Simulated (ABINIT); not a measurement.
# How the form of the self-energy moves the gap of BN (Qingsongite), part 2 of 3

How much does the gap of BN (Qingsongite) depend on the approximation to the self-energy?

ABINIT 10.8.3.22 (patched build); PBE and many-body steps on it, plane waves. Known limits of the many-body steps: not at the basis limit; coarse k mesh.

So far. Step 5 (G0W0, Hybertsen-Louie plasmon pole): Against G0W0 in ABINIT (6×6×6 mesh, 39 bands, screening to 152.4 eV, Godby-Needs plasmon pole), the gap moves by +0.073 eV. Step 6 (G0W0, von der Linden-Horsch plasmon pole): Against G0W0 in ABINIT (6×6×6 mesh, 39 bands, screening to 152.4 eV, Godby-Needs plasmon pole), the gap moves by −0.021 eV.

## 7. G0W0, Engel-Farid plasmon pole

Level of this step: G0W0 on PBE, plane waves, norm-conserving pseudopotentials (ABINIT).

run.abi

```
acell 3*1.0 Angstrom
rprim 
  -0.000000000000 1.807500000000 1.807500000000
  1.807500000000 0.000000000000 1.807500000000
  1.807500000000 1.807500000000 -0.000000000000
ntypat 2
znucl 5 7
natom 2
typat 1 2
xred 
  0.000000000000 0.000000000000 0.000000000000
  0.250000000000 0.250000000000 0.250000000000
pp_dirpath "pseudos"
pseudos "B.upf, N.upf"
ecut 36
ngkpt 6 6 6
nshiftk 1
shiftk 0 0 0
kptopt 1
chksymbreak 0
istwfk *1
occopt 1
irdwfk 1
optdriver 4
nband 39
gwcalctyp 0
ecutsigx 36
symsigma 1
nkptgw 2
kptgw 
  0.0000000000 0.0000000000 0.0000000000
  0.5000000000 0.5000000000 0.0000000000
bdgw 
  2 7
  3 6
ecuteps 5.6
irdscr 1
ppmodel 4
indata_prefix "in"
outdata_prefix "out"
tmpdata_prefix "tmp"
```

Command:

```console
> abinit run.abi > log
```

The program printed:

```text
.Version 10.8.3.22 of ABINIT. v10.8.2 released Aug 2026.

 Symmetries : space group F-4 3 m (#216); Bravais cF (face-center cubic)
[... echo of the input left out ...]
== DATASET  1 ==================================================================
-   mpi_nproc: 1, omp_nthreads: -1 (-1 if OMP is not activated)

--- !DatasetInfo
iteration_state: {dtset: 1, }
dimensions: {natom: 2, nkpt: 16, mband: 39, nsppol: 1, nspinor: 1, nspden: 1, mpw: 869, }
cutoff_energies: {ecut:  36.0, pawecutdg:  -1.0, }
[...]
Band     E0 <VxcDFT>   SigX SigC(E0)      Z dSigC/dE  Sig(E)    E-E0       E
[...]
5  12.755 -12.569  -7.356  -4.507   0.865  -0.156 -11.958   0.610  13.366
        6  17.562 -12.695  -6.758  -5.061   0.862  -0.160 -11.940   0.755  18.317

== END DATASET(S) ==============================================================
================================================================================

 -outvars: echo values of variables after computation  --------
           etotal      0.0000000000E+00
            nband          39
             nkpt          16
          spgroup         216
 [... the other variables as echoed above ...]

 Calculation completed.
```

Elapsed: 4.2 s, on 1 MPI rank of Arm Neoverse N1, shared host; peak memory 0.12 GiB.

This step gave:

```
G0W0 gap on the points computed              : 5.990 eV
starting gap on the mesh                     : 4.535 eV
k of the valence top                         : 0, 0, 0
k of the conduction bottom                   : 0.5, 0.5, 0
least direct G0W0 gap on the computed points : 10.97 eV
```

Against G0W0 in ABINIT (6×6×6 mesh, 39 bands, screening to 152.4 eV, Godby-Needs plasmon pole), the gap moves by +0.085 eV.

## 8. One-shot SEX

This step: one-shot SEX on PBE, plane waves, norm-conserving pseudopotentials.

run.abi, as its differences from that of step 7:

```diff
@@ -25,3 +25,3 @@
 nband 39
-gwcalctyp 0
+gwcalctyp 6
 ecutsigx 36
@@ -37,3 +37,2 @@
 irdscr 1
-ppmodel 4
 indata_prefix "in"
```

Command:

```console
> abinit run.abi > log
```

The program printed:

```text
.Version 10.8.3.22 of ABINIT. v10.8.2 released Aug 2026.

 Symmetries : space group F-4 3 m (#216); Bravais cF (face-center cubic)
[... echo of the input left out ...]
== DATASET  1 ==================================================================
-   mpi_nproc: 1, omp_nthreads: -1 (-1 if OMP is not activated)

--- !DatasetInfo
iteration_state: {dtset: 1, }
dimensions: {natom: 2, nkpt: 16, mband: 39, nsppol: 1, nspinor: 1, nspden: 1, mpw: 869, }
cutoff_energies: {ecut:  36.0, pawecutdg:  -1.0, }
[...]
Band     E0 <VxcDFT>   SigX SigC(E0)      Z dSigC/dE  Sig(E)    E-E0       E
[...]
5  12.755 -12.569  -7.356   3.589   1.000   0.000  -3.767   8.802  21.557
        6  17.562 -12.695  -6.758   3.093   1.000   0.000  -3.666   9.029  26.591

== END DATASET(S) ==============================================================
================================================================================

 -outvars: echo values of variables after computation  --------
           etotal      0.0000000000E+00
            nband          39
             nkpt          16
          spgroup         216
 [... the other variables as echoed above ...]

 Calculation completed.
```

Elapsed: 2.9 s, on 1 MPI rank; peak memory 0.09 GiB.

Numbers from this step:

- quasiparticle gap on the points computed: 4.228 eV
- starting gap on the mesh: 4.535 eV
- k of the valence top: 0, 0, 0
- k of the conduction bottom: 0.5, 0.5, 0
- least direct quasiparticle gap on the computed points: 9.792 eV

Against G0W0 in ABINIT (6×6×6 mesh, 39 bands, screening to 152.4 eV, Godby-Needs plasmon pole), the gap moves by −1.677 eV.

## 9. One-shot COHSEX

This step: one-shot COHSEX on PBE, plane waves, norm-conserving pseudopotentials.

run.abi, as its differences from that of step 8:

```diff
@@ -25,3 +25,3 @@
 nband 39
-gwcalctyp 6
+gwcalctyp 7
 ecutsigx 36
```

Command:

```console
> abinit run.abi > log
```

The program printed:

```text
.Version 10.8.3.22 of ABINIT. v10.8.2 released Aug 2026.

 Symmetries : space group F-4 3 m (#216); Bravais cF (face-center cubic)
[... echo of the input left out ...]
== DATASET  1 ==================================================================
-   mpi_nproc: 1, omp_nthreads: -1 (-1 if OMP is not activated)

--- !DatasetInfo
iteration_state: {dtset: 1, }
dimensions: {natom: 2, nkpt: 16, mband: 39, nsppol: 1, nspinor: 1, nspden: 1, mpw: 869, }
cutoff_energies: {ecut:  36.0, pawecutdg:  -1.0, }
[...]
Band     E0 <VxcDFT>   SigX SigC(E0)      Z dSigC/dE  Sig(E)    E-E0       E
[...]
5  12.755 -12.569  -7.356  -6.195   1.000   0.000 -13.551  -0.983  11.772
        6  17.562 -12.695  -6.758  -6.724   1.000   0.000 -13.482  -0.787  16.775

== END DATASET(S) ==============================================================
================================================================================

 -outvars: echo values of variables after computation  --------
           etotal      0.0000000000E+00
            nband          39
             nkpt          16
          spgroup         216
 [... the other variables as echoed above ...]

 Calculation completed.
```

Elapsed: 2.9 s, on 1 MPI rank; peak memory 0.09 GiB.

Numbers from this step:

```
quasiparticle gap on the points computed              : 7.033 eV
starting gap on the mesh                              : 4.535 eV
k of the valence top                                  : 0, 0, 0
k of the conduction bottom                            : 0.5, 0.5, 0
least direct quasiparticle gap on the computed points : 11.83 eV
```

Against G0W0 in ABINIT (6×6×6 mesh, 39 bands, screening to 152.4 eV, Godby-Needs plasmon pole), the gap moves by +1.128 eV.

## 10. One-shot Hartree-Fock

This step: one-shot Hartree-Fock on PBE, plane waves, norm-conserving pseudopotentials.

run.abi, as its differences from that of step 9:

```diff
@@ -24,4 +24,4 @@
 optdriver 4
-nband 39
-gwcalctyp 7
+nband 8
+gwcalctyp 5
 ecutsigx 36
@@ -35,4 +35,4 @@
   3 6
-ecuteps 5.6
-irdscr 1
+ixc_sigma 40
+fftgw 31
 indata_prefix "in"
```

Command:

```console
> abinit run.abi > log
```

The program printed:

```text
.Version 10.8.3.22 of ABINIT. v10.8.2 released Aug 2026.

 Symmetries : space group F-4 3 m (#216); Bravais cF (face-center cubic)
[... echo of the input left out ...]
== DATASET  1 ==================================================================
-   mpi_nproc: 1, omp_nthreads: -1 (-1 if OMP is not activated)

--- !DatasetInfo
iteration_state: {dtset: 1, }
dimensions: {natom: 2, nkpt: 16, mband: 8, nsppol: 1, nspinor: 1, nspden: 1, mpw: 869, }
cutoff_energies: {ecut:  36.0, pawecutdg:  -1.0, }
[...]
Band     E0 <VxcDFT>   SigX SigC(E0)      Z dSigC/dE  Sig(E)    E-E0       E
[...]
5  12.755 -12.569  -7.356   0.000   1.000   0.000  -7.356   5.212  17.968
        6  17.562 -12.695  -6.758   0.000   1.000   0.000  -6.758   5.937  23.499

== END DATASET(S) ==============================================================
================================================================================

 -outvars: echo values of variables after computation  --------
           etotal      0.0000000000E+00
            nband           8
             nkpt          16
          spgroup         216
 [... the other variables as echoed above ...]

 Calculation completed.
```

Elapsed: 2.8 s, on 1 MPI rank; peak memory 0.08 GiB.

This step gave:

| Property | Result |
| --- | --- |
| quasiparticle gap on the points computed | 13.33 eV |
| starting gap on the mesh | 4.535 eV |
| k of the valence top | 0, 0, 0 |
| k of the conduction bottom | 0.5, 0.5, 0 |
| least direct quasiparticle gap on the computed points | 19.12 eV |

Against G0W0 in ABINIT (6×6×6 mesh, 39 bands, screening to 152.4 eV, Godby-Needs plasmon pole), the gap moves by +7.427 eV.

## 11. Screening, 6×6×6 mesh, 39 bands, screening to 152.4 eV

This step: RPA screening on PBE, plane waves, norm-conserving pseudopotentials.

run.abi, as its differences from that of step 10:

```diff
@@ -23,16 +23,14 @@
 irdwfk 1
-optdriver 4
-nband 8
-gwcalctyp 5
-ecutsigx 36
-symsigma 1
-nkptgw 2
-kptgw 
-  0.0000000000 0.0000000000 0.0000000000
-  0.5000000000 0.5000000000 0.0000000000
-bdgw 
-  2 7
-  3 6
-ixc_sigma 40
-fftgw 31
+optdriver 3
+nband 39
+ecuteps 5.6
+inclvkb 2
+awtr 1
+symchi 1
+gwcalctyp 2
+nfreqre 16
+freqremax 40 eV
+nfreqim 8
+spmeth 1
+nomegasf 120
 indata_prefix "in"
```

Command:

```console
> abinit run.abi > log
```

The program printed:

```text
.Version 10.8.3.22 of ABINIT. v10.8.2 released Aug 2026.

 Symmetries : space group F-4 3 m (#216); Bravais cF (face-center cubic)
[... echo of the input left out ...]
== DATASET  1 ==================================================================
-   mpi_nproc: 1, omp_nthreads: -1 (-1 if OMP is not activated)

--- !DatasetInfo
iteration_state: {dtset: 1, }
dimensions: {natom: 2, nkpt: 16, mband: 39, nsppol: 1, nspinor: 1, nspden: 1, mpw: 869, }
cutoff_energies: {ecut:  36.0, pawecutdg:  -1.0, }
electrons: {nelect:   8.00000000E+00, charge:   0.00000000E+00, occopt:   1.00000000E+00, tsmear:   1.00000000E-02, }

 SCREENING: Calculation of the susceptibility and dielectric matrices

 Based on a program developped by R.W. Godby, V. Olevano, G. Onida, and L. Reining.
 Incorporated in ABINIT by V. Olevano, G.-M. Rignanese, and M. Torrent.
.Using double precision arithmetic ; gwpc =  8

[... cell and pseudopotentials left out ...]
--------------------------------------------------------------------------------

 ==== K-mesh for the wavefunctions ====
 Number of points in the irreducible wedge :    16
[... list of points left out ...]
 Together with 24 symmetry operations and time-reversal symmetry
 yields   216 points in the full Brillouin Zone.

 ==== Q-mesh for the screening function ====
 Number of points in the irreducible wedge :    16
[... list of points left out ...]
 Together with 24 symmetry operations and time-reversal symmetry
 yields   216 points in the full Brillouin Zone.

 setmesh: FFT mesh size selected  =    18x   18x   18
          total number of points  =         5832

 vcoul_init : cutoff-mode = AUXILIARY_FUNCTION
 q-points for optical limit:   1
     1)      0.000010    0.000020    0.000030

- screening: taking advantage of time-reversal symmetry
- Maximum band index for partially occupied states nbvw = 4
- Remaining bands to be divided among processors   nbcw = 35
- Number of bands treated by each node ~35

 Number of electrons calculated from density =    8.0000; Expected =    8.0000
 average of density, n =  0.100376
 r_s =    1.3348
 omega_plasma =   30.5612 [eV]

 calculating chi0 at frequencies [eV] :
  1    0.000000E+00    0.000000E+00
  2    2.666667E+00    0.000000E+00
  3    5.333333E+00    0.000000E+00
[...]
23    0.000000E+00    7.783396E+01
 24    0.000000E+00    1.095911E+02

--------------------------------------------------------------------------------
  q-point number  1        q = ( 0.000000, 0.000000, 0.000000) [r.l.u.]
--------------------------------------------------------------------------------
[... chi0 elements left out ...]
  [... further frequencies ...]

 No. of calculated frequencies >  15, stop printing
 For q-point:  0.000010 0.000020 0.000030
  dielectric constant =   4.4036
  dielectric constant without local fields =   4.7498

  Average fulfillment of the sum rule on Im[epsilon] for q-point    1 :     75.07  [%]
[... wings left out ...]
  q-point number  2        q = ( 0.166667, 0.000000, 0.000000) [r.l.u.]
--------------------------------------------------------------------------------
[... chi0 elements left out ...]
  [... further frequencies ...]

 No. of calculated frequencies >  15, stop printing
  Average fulfillment of the sum rule on Im[epsilon] for q-point    2 :     92.29  [%]

 [... 14 further q-points ...]
```

The job ended after 37 s (1 MPI rank; peak memory 0.13 GiB).

Numbers from this step:

- ε∞ with local fields, on this mesh, along the program's q direction: 4.404
- the same without local fields: 4.750
- plasma frequency: 30.56 eV
- plane waves in the screening matrix: 59

## 12. G0W0, contour deformation

This step: G0W0 on PBE, plane waves, norm-conserving pseudopotentials.

run.abi, as its differences from that of step 11:

```diff
@@ -23,14 +23,16 @@
 irdwfk 1
-optdriver 3
+optdriver 4
 nband 39
+gwcalctyp 2
+ecutsigx 36
+symsigma 1
+nkptgw 2
+kptgw 
+  0.0000000000 0.0000000000 0.0000000000
+  0.5000000000 0.5000000000 0.0000000000
+bdgw 
+  2 7
+  3 6
 ecuteps 5.6
-inclvkb 2
-awtr 1
-symchi 1
-gwcalctyp 2
-nfreqre 16
-freqremax 40 eV
-nfreqim 8
-spmeth 1
-nomegasf 120
+irdscr 1
 indata_prefix "in"
```

Command:

```console
> abinit run.abi > log
```

The program printed:

```text
.Version 10.8.3.22 of ABINIT. v10.8.2 released Aug 2026.

 Symmetries : space group F-4 3 m (#216); Bravais cF (face-center cubic)
[... echo of the input left out ...]
== DATASET  1 ==================================================================
-   mpi_nproc: 1, omp_nthreads: -1 (-1 if OMP is not activated)

--- !DatasetInfo
iteration_state: {dtset: 1, }
dimensions: {natom: 2, nkpt: 16, mband: 39, nsppol: 1, nspinor: 1, nspden: 1, mpw: 869, }
cutoff_energies: {ecut:  36.0, pawecutdg:  -1.0, }
[...]
Band     E0 <VxcDFT>   SigX SigC(E0)      Z dSigC/dE  Sig(E)    E-E0       E
[...]
6  17.562 -12.695  -6.758  -4.897   0.846  -0.182 -11.815   0.880  18.442
        6   0.000   0.000   0.000  -0.001   0.000   0.000  -0.001  -0.001  -0.001

== END DATASET(S) ==============================================================
================================================================================

 -outvars: echo values of variables after computation  --------
           etotal      0.0000000000E+00
            nband          39
             nkpt          16
          spgroup         216
 [... the other variables as echoed above ...]

 Calculation completed.
```

The job ended after 5 s (1 MPI rank; peak memory 0.14 GiB).

This step gave:

```
G0W0 gap on the points computed              : 5.967 eV
starting gap on the mesh                     : 4.535 eV
k of the valence top                         : 0, 0, 0
k of the conduction bottom                   : 0.5, 0.5, 0
least direct G0W0 gap on the computed points : 10.91 eV
```

Against G0W0 in ABINIT (6×6×6 mesh, 39 bands, screening to 152.4 eV, Godby-Needs plasmon pole), the gap moves by +0.062 eV.

[end of part 2 of 3]

[Paths, hosts, dates, memory and timing lines, banners, echoed tables and standing remarks are left out of the program output.]

[Logs are printed without paths, hosts, clocks, repeated set-up lines and the standing remarks that a program may print on its own settings, such as how far it seeks lower states.]

[Runs of the session that timed out or met a known fault of the program may be left out.]

[Hosts, paths, dates, database ids (printed as entryN), source tags and the programs' standing remarks are cut or masked in the printed files.]

[G0W0 gaps are taken among the corrected bands and points alone; a level outside them can change the order at an edge.]

[Where the unnamed code stands beside ABINIT at settings called matched, ABINIT's density can come from a denser mesh and the files from another edition; pairs whose starting gaps differed by over 0.03 eV were left out, so agreement reads better than it is.]
